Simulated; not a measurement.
# ThSiO4 (I4_1/amd): the host for defect calculations, part 3 of 3

Aim: the runs on the perfect crystal ThSiO4 (I4_1/amd) that a defect calculation needs first.

Plane-wave PAW DFT, PBEsol; relaxation of the host's cell and atoms (the session's first sound run).

So far: The starting structure; Host cell relaxation; Primitive cell on a dense mesh; Self-consistent run; Defect free supercell relaxed from its symmetric sites.

## 6. Defect free supercell relaxed from displaced atoms

This step: plane-wave PAW DFT, PBEsol; relaxation of the defect-free supercell from random displacements, a test of the host's stability.

Contents of pristine.rattled/input.yaml:

```yaml
crystal:
  lattice:
    - [0.0, 7.1297548692, 6.301605847]
    - [7.1297548692, 0.0, 6.301605847]
    - [7.1297548692, 7.1297548692, 0.0]
  atoms:
    - { symbol: Th, position: [0.0, 0.0, 0.5] }
    - { symbol: Th, position: [0.25, 0.25, 0.75] }
    - { symbol: Th, position: [0.5, 0.5, 0.0] }
    - { symbol: Th, position: [0.75, 0.75, 0.25] }
    - { symbol: Th, position: [0.125, 0.625, 0.375] }
    - { symbol: Th, position: [0.375, 0.875, 0.625] }
    - { symbol: Th, position: [0.625, 0.125, 0.875] }
    - { symbol: Th, position: [0.875, 0.375, 0.125] }
    - { symbol: Si, position: [0.0, 0.0, 0.0] }
    - { symbol: Si, position: [0.25, 0.25, 0.25] }
    - { symbol: Si, position: [0.5, 0.5, 0.5] }
    - { symbol: Si, position: [0.75, 0.75, 0.75] }
    - { symbol: Si, position: [0.125, 0.625, 0.875] }
    - { symbol: Si, position: [0.375, 0.875, 0.125] }
    - { symbol: Si, position: [0.625, 0.125, 0.375] }
    - { symbol: Si, position: [0.875, 0.375, 0.625] }
    - { symbol: O, position: [0.2448400495, 0.422070437, 0.2551599505] }
    - { symbol: O, position: [0.4948400495, 0.672070437, 0.5051599505] }
    - { symbol: O, position: [0.7448400495, 0.922070437, 0.7551599505] }
    - { symbol: O, position: [0.9948400495, 0.172070437, 0.0051599505] }
    - { symbol: O, position: [0.1198400495, 0.797070437, 0.702929563] }
    - { symbol: O, position: [0.3698400495, 0.047070437, 0.952929563] }
    - { symbol: O, position: [0.6198400495, 0.297070437, 0.202929563] }
    - { symbol: O, position: [0.8698400495, 0.547070437, 0.452929563] }
    - { symbol: O, position: [0.047070437, 0.3698400495, 0.6301599505] }
    - { symbol: O, position: [0.297070437, 0.6198400495, 0.8801599505] }
    - { symbol: O, position: [0.547070437, 0.8698400495, 0.1301599505] }
    - { symbol: O, position: [0.797070437, 0.1198400495, 0.3801599505] }
    - { symbol: O, position: [0.172070437, 0.9948400495, 0.827929563] }
    - { symbol: O, position: [0.422070437, 0.2448400495, 0.077929563] }
    - { symbol: O, position: [0.672070437, 0.4948400495, 0.327929563] }
    - { symbol: O, position: [0.922070437, 0.7448400495, 0.577929563] }
    - { symbol: O, position: [0.077929563, 0.2551599505, 0.2448400495] }
    - { symbol: O, position: [0.327929563, 0.5051599505, 0.4948400495] }
    - { symbol: O, position: [0.577929563, 0.7551599505, 0.7448400495] }
    - { symbol: O, position: [0.827929563, 0.0051599505, 0.9948400495] }
    - { symbol: O, position: [0.202929563, 0.8801599505, 0.297070437] }
    - { symbol: O, position: [0.452929563, 0.1301599505, 0.547070437] }
    - { symbol: O, position: [0.702929563, 0.3801599505, 0.797070437] }
    - { symbol: O, position: [0.952929563, 0.6301599505, 0.047070437] }
    - { symbol: O, position: [0.1301599505, 0.452929563, 0.8698400495] }
    - { symbol: O, position: [0.3801599505, 0.702929563, 0.1198400495] }
    - { symbol: O, position: [0.6301599505, 0.952929563, 0.3698400495] }
    - { symbol: O, position: [0.8801599505, 0.202929563, 0.6198400495] }
    - { symbol: O, position: [0.0051599505, 0.827929563, 0.172070437] }
    - { symbol: O, position: [0.2551599505, 0.077929563, 0.422070437] }
    - { symbol: O, position: [0.5051599505, 0.327929563, 0.672070437] }
    - { symbol: O, position: [0.7551599505, 0.577929563, 0.922070437] }
basis:
  ecutwfc: 420
  xc_grid: 2
hamiltonian:
  xc: pbesol
kpoints:
  mp_grid: { grid: [1, 1, 1], shift: [0.25, 0.25, 0.25] }
scf:
  occupations: { method: fermi_dirac, width: 0.01 }
  max_iter: 80
output:
  forces: true
relax:
  f_tol: 0.01
  max_steps: 120
  random_displacement: { amplitude: 0.08, seed: 549 }
checkpoint:
  write: "../pristine.rattled.run"
  compress: false
  write_wavefunctions: false
  write_every: 100000
```

Launch:

```console
> dft run input.yaml --threads 4 --pin off --max-ram 7536MiB --backend cpu --events-out ev --progress --plain --runs-dir out
```

Numbers of over 12 decimals in the logs are rounded to 6 here.

The log of the run:

```text
[...]
Crystal: 48 atoms, lattice volume = 640.664 Å³
Basis set: ecut = 420 eV, 12505 PW (Γ), exchange–correlation on 128×128×144 points (8 copies of the dense FFT grid, shifted against one another)
Bands: 208, of which v1, the nominal top of the filled ones, is band 160 counted from 1 (159 counted from 0)
Symmetry: 1 space group operations
k-points: 1
[...]
SCF iter   1: F=—  HF=-127447.423210 eV  |F-HF|=—  |Δ(HF+E_count)|=         —  Δρ=1.46e-2  dr2=1.17e0  ethr=1.77e-3  ⟨swp⟩=7.0  Hψ=838  notcnv=0  defer=17
[...]
SCF iter   7: F=-127447.149599 eV  HF=-127447.149599 eV  |F-HF|=4.18e-7  |Δ(HF+E_count)|=   3.06e-6  Δρ=1.85e-5  dr2=2.08e-6  ethr=7.81e-10  ⟨swp⟩=5.0  Hψ=685  notcnv=0
SCF 1 converged in 7 iterations: F = -127447.149599 eV  dr2 = 2.08e-6
[...]
relax step   1: F+E_penalty+E_count = -127447.14959896 eV  Δ(F+E_penalty+E_count) = +0.000e0 eV  max|allowed force component| = 5.724e0 eV/Å  Δτ_max = 0.0000 Å  (7 SCF iters, dr2 threshold 2.50e-6 eV, accepted)
[...]
relax step   2: F+E_penalty+E_count = -127448.50937537 eV  Δ(F+E_penalty+E_count) = -1.360e0 eV  max|allowed force component| = 2.864e0 eV/Å  Δτ_max = 0.1948 Å  (7 SCF iters, dr2 threshold 1.00e-4 eV, accepted)
relax step   3: F+E_penalty+E_count = -127450.06649897 eV  Δ(F+E_penalty+E_count) = -1.557e0 eV  max|allowed force component| = 5.967e-2 eV/Å  Δτ_max = 0.1250 Å  (6 SCF iters, dr2 threshold 1.00e-4 eV, accepted)
relax step   4: F+E_penalty+E_count = -127450.06651941 eV  Δ(F+E_penalty+E_count) = -2.044e-5 eV  max|allowed force component| = 5.961e-2 eV/Å  Δτ_max = 0.0000 Å  (5 SCF iters, accepted)
relax step   5: F+E_penalty+E_count = -127450.04857564 eV  Δ(F+E_penalty+E_count) = +1.794e-2 eV  max|allowed force component| = 2.410e-1 eV/Å  Δτ_max = 0.0320 Å  (7 SCF iters, dr2 threshold 2.22e-7 eV, rejected (line search))
relax step   6: F+E_penalty+E_count = -127450.06725049 eV  Δ(F+E_penalty+E_count) = -7.311e-4 eV  max|allowed force component| = 6.223e-2 eV/Å  Δτ_max = 0.0160 Å  (8 SCF iters, accepted)
relax step   7: F+E_penalty+E_count = -127450.06852064 eV  Δ(F+E_penalty+E_count) = -1.270e-3 eV  max|allowed force component| = 3.595e-3 eV/Å  Δτ_max = 0.0116 Å  (4 SCF iters, dr2 threshold 3.87e-6 eV, accepted)
[...]
SCF iter   4: F=-127450.068521 eV  HF=-127450.068521 eV  |F-HF|=2.07e-9  |Δ(HF+E_count)|=   1.98e-9  Δρ=1.52e-6  dr2=1.90e-8  ethr=3.13e-11  ⟨swp⟩=4.0  Hψ=628  notcnv=0
SCF 8 converged in 4 iterations: F = -127450.068521 eV  dr2 = 1.90e-8
relax step   8: F+E_penalty+E_count = -127450.06852112 eV  Δ(F+E_penalty+E_count) = -4.761e-7 eV  max|allowed force component| = 3.572e-3 eV/Å  Δτ_max = 0.0000 Å  (4 SCF iters, accepted)
SCF converged after 4 iterations
Free energy (F): -127450.068521 eV
[...]
Internal energy: -127450.068521 eV  (E = F + TS)
E sigma→0 (E₀):  -127450.068521 eV
Fermi energy:    10.116149 eV
[...]
--- Forces (eV/Å), atoms counted from 1 ---
  atom   1  Th    -0.00280512     0.00070295    -0.00010506
  atom   2  Th    -0.00146524     0.00201930    -0.00014567
  atom   3  Th    -0.00194448     0.00030710    -0.00050964
  atom   4  Th    -0.00009302     0.00329367     0.00038229
  atom   5  Th     0.00056051    -0.00053559     0.00100979
  atom   6  Th     0.00260023    -0.00157103    -0.00083250
  atom   7  Th     0.00122128    -0.00116543     0.00076056
  atom   8  Th     0.00213769    -0.00357166    -0.00105639
  atom   9  Si    -0.00096472     0.00006498     0.00022786
  atom  10  Si    -0.00062784    -0.00032465    -0.00013205
  atom  11  Si    -0.00095995    -0.00004683    -0.00060446
  atom  12  Si    -0.00061253     0.00080904     0.00010328
  atom  13  Si     0.00220670    -0.00068121     0.00109168
  atom  14  Si     0.00222058    -0.00181296    -0.00084716
  atom  15  Si     0.00074404    -0.00017444     0.00027122
  atom  16  Si     0.00193152    -0.00080602     0.00015957
  atom  17  O      0.00041638     0.00169285    -0.00031645
  atom  18  O      0.00092974    -0.00026785     0.00079226
  atom  19  O      0.00062003    -0.00024546     0.00049320
  atom  20  O      0.00104124    -0.00063999     0.00013325
  atom  21  O     -0.00022697     0.00126620     0.00008212
  atom  22  O     -0.00000307     0.00047388     0.00001865
  atom  23  O      0.00139081     0.00193490     0.00126798
  atom  24  O      0.00114929     0.00053038     0.00106397
  atom  25  O     -0.00009617     0.00122258     0.00051280
  atom  26  O     -0.00026014     0.00180326    -0.00001651
  atom  27  O     -0.00026038     0.00111161     0.00021204
  atom  28  O      0.00010852     0.00158029     0.00059276
  atom  29  O      0.00005239     0.00059610     0.00060821
  atom  30  O     -0.00064581    -0.00012900     0.00025546
  atom  31  O      0.00038198     0.00173727     0.00105889
  atom  32  O     -0.00007900    -0.00027147     0.00154006
  atom  33  O      0.00105466    -0.00126794     0.00030181
  atom  34  O      0.00063984    -0.00052494    -0.00048731
  atom  35  O     -0.00016862    -0.00158873    -0.00084155
  atom  36  O      0.00082433    -0.00205419     0.00005685
  atom  37  O     -0.00010437    -0.00007912     0.00025240
  atom  38  O     -0.00099703    -0.00116288    -0.00114845
  atom  39  O     -0.00014482    -0.00084169    -0.00131595
  atom  40  O     -0.00075994    -0.00121300    -0.00026523
  atom  41  O     -0.00234385     0.00027016    -0.00116556
  atom  42  O     -0.00106748     0.00098977    -0.00136445
  atom  43  O     -0.00178940     0.00148081     0.00018235
  atom  44  O     -0.00053685    -0.00031095     0.00033951
  atom  45  O     -0.00011296    -0.00066116    -0.00084244
  atom  46  O     -0.00098408    -0.00064636    -0.00067417
  atom  47  O     -0.00155107    -0.00083971    -0.00098424
  atom  48  O     -0.00060755    -0.00045422    -0.00011644
  max |Σ_I F_I| component: 1.93e-5 eV/Å
--- Relaxed structure (8 steps of the walk, 7 accepted, 0 SCFs on fresh bases) ---
  F+E_penalty+E_count = -127450.06852112 eV   max|allowed force component| = 3.572e-3 eV/Å
  atoms:
    - { symbol: Th, position: [0.000907, -0.000474, 0.498819] }
    - { symbol: Th, position: [0.250911, 0.249545, 0.748750] }
    - { symbol: Th, position: [0.500917, 0.499546, -0.001200] }
    - { symbol: Th, position: [0.750903, 0.749530, 0.248741] }
    - { symbol: Th, position: [0.125722, 0.624707, 0.373784] }
    - { symbol: Th, position: [0.375801, 0.874662, 0.623774] }
    - { symbol: Th, position: [0.625734, 0.124709, 0.873795] }
    - { symbol: Th, position: [0.875813, 0.374633, 0.123789] }
    - { symbol: Si, position: [0.000791, -0.000347, -0.001230] }
    - { symbol: Si, position: [0.250778, 0.249674, 0.248808] }
    - { symbol: Si, position: [0.500770, 0.499675, 0.498761] }
    - { symbol: Si, position: [0.750778, 0.749661, 0.748826] }
    - { symbol: Si, position: [0.125920, 0.624533, 0.873776] }
    - { symbol: Si, position: [0.375877, 0.874573, 0.123774] }
    - { symbol: Si, position: [0.625907, 0.124536, 0.373765] }
    - { symbol: Si, position: [0.875890, 0.374545, 0.623770] }
    - { symbol: O, position: [0.245657, 0.421786, 0.253832] }
    - { symbol: O, position: [0.495699, 0.671733, 0.503835] }
    - { symbol: O, position: [0.745700, 0.921723, 0.753900] }
    - { symbol: O, position: [0.995720, 0.171710, 0.003852] }
    - { symbol: O, position: [0.120841, 0.796486, 0.701639] }
    - { symbol: O, position: [0.370826, 0.046527, 0.951629] }
    - { symbol: O, position: [0.620860, 0.296454, 0.201601] }
    - { symbol: O, position: [0.870831, 0.546463, 0.451606] }
    - { symbol: O, position: [0.047951, 0.369476, 0.628840] }
    - { symbol: O, position: [0.297988, 0.619469, 0.878830] }
    - { symbol: O, position: [0.547931, 0.869497, 0.128861] }
    - { symbol: O, position: [0.797974, 0.119444, 0.378846] }
    - { symbol: O, position: [0.172724, 0.994615, 0.826612] }
    - { symbol: O, position: [0.422726, 0.244614, 0.076670] }
    - { symbol: O, position: [0.672680, 0.494626, 0.326587] }
    - { symbol: O, position: [0.922710, 0.744588, 0.576681] }
    - { symbol: O, position: [0.078766, 0.254677, 0.243696] }
    - { symbol: O, position: [0.328734, 0.504724, 0.493658] }
    - { symbol: O, position: [0.578746, 0.754733, 0.743706] }
    - { symbol: O, position: [0.828759, 0.004692, 0.993670] }
    - { symbol: O, position: [0.203960, 0.879587, 0.295959] }
    - { symbol: O, position: [0.454019, 0.129577, 0.545955] }
    - { symbol: O, position: [0.703992, 0.379592, 0.795951] }
    - { symbol: O, position: [0.954024, 0.629534, 0.045977] }
    - { symbol: O, position: [0.130964, 0.452507, 0.868671] }
    - { symbol: O, position: [0.380931, 0.702554, 0.118650] }
    - { symbol: O, position: [0.630925, 0.952510, 0.368669] }
    - { symbol: O, position: [0.880935, 0.202494, 0.618701] }
    - { symbol: O, position: [0.005811, 0.827745, 0.170948] }
    - { symbol: O, position: [0.255791, 0.077785, 0.421004] }
    - { symbol: O, position: [0.505799, 0.327786, 0.670953] }
    - { symbol: O, position: [0.755804, 0.577746, 0.921002] }
```

Run time: 40 s. Hardware: 4 threads of Arm Neoverse V1, shared host; peak memory 1.1 GiB.

Relaxation path:

```
step  energy less that of the first step (eV)  largest force component (eV/Å)
   1                                   0.0000                          5.7243
   2                                  -1.3598                          2.8638
   3                                  -2.9169                          0.0597
   4                                  -2.9169                          0.0596
   5                                  -2.8990                          0.2410
   6                                  -2.9177                          0.0622
   7                                  -2.9189                          0.0036
   8                                  -2.9189                          0.0036
```

Relaxation step 5 was tried and not accepted.

The relaxation ends 61 meV an atom lower than the displaced start, with a largest force component of 0.0036 eV/Å.

## 7. What came out

| Item | Value |
| --- | --- |
| primitive cell vectors, lengths | 5.945, 5.945, 5.945 Å |
| supercell relaxed in its symmetry less the displaced and relaxed one | 0.000 eV |
| energy an atom at one point at (¼, ¼, ¼) less that on the dense mesh | -0.001 eV |

In words: Step 2: The cell shrank by 0.9 % in volume. Step 2: From the first step to the last the energy fell by 0.027 eV, across changes of basis, and the largest move was 0.012 Å (O9 and 7 other atoms alike). Step 6: The energy fell by 2.919 eV from the randomly displaced start; the atoms end within 0.005 Å of the sites as typed, once the mean shift is taken out. The displaced cell ends within 0.01 eV of the symmetric one relaxed in its symmetry, so no lower structure shows in this supercell. All at zero temperature.

[Logs are printed without paths, hosts, clocks, repeated set-up lines and the standing remarks that a program may print on its own settings, such as how far it seeks lower states.]

[Hosts, paths, dates, database ids (printed as entryN), source tags and the programs' standing remarks are cut or masked in the printed files.]

[Runs of the host that timed out are not shown.]

[For some hosts the program warned that the k-mesh of the response run may be too coarse for force constants and the static dielectric constant; such warnings are not always shown.]
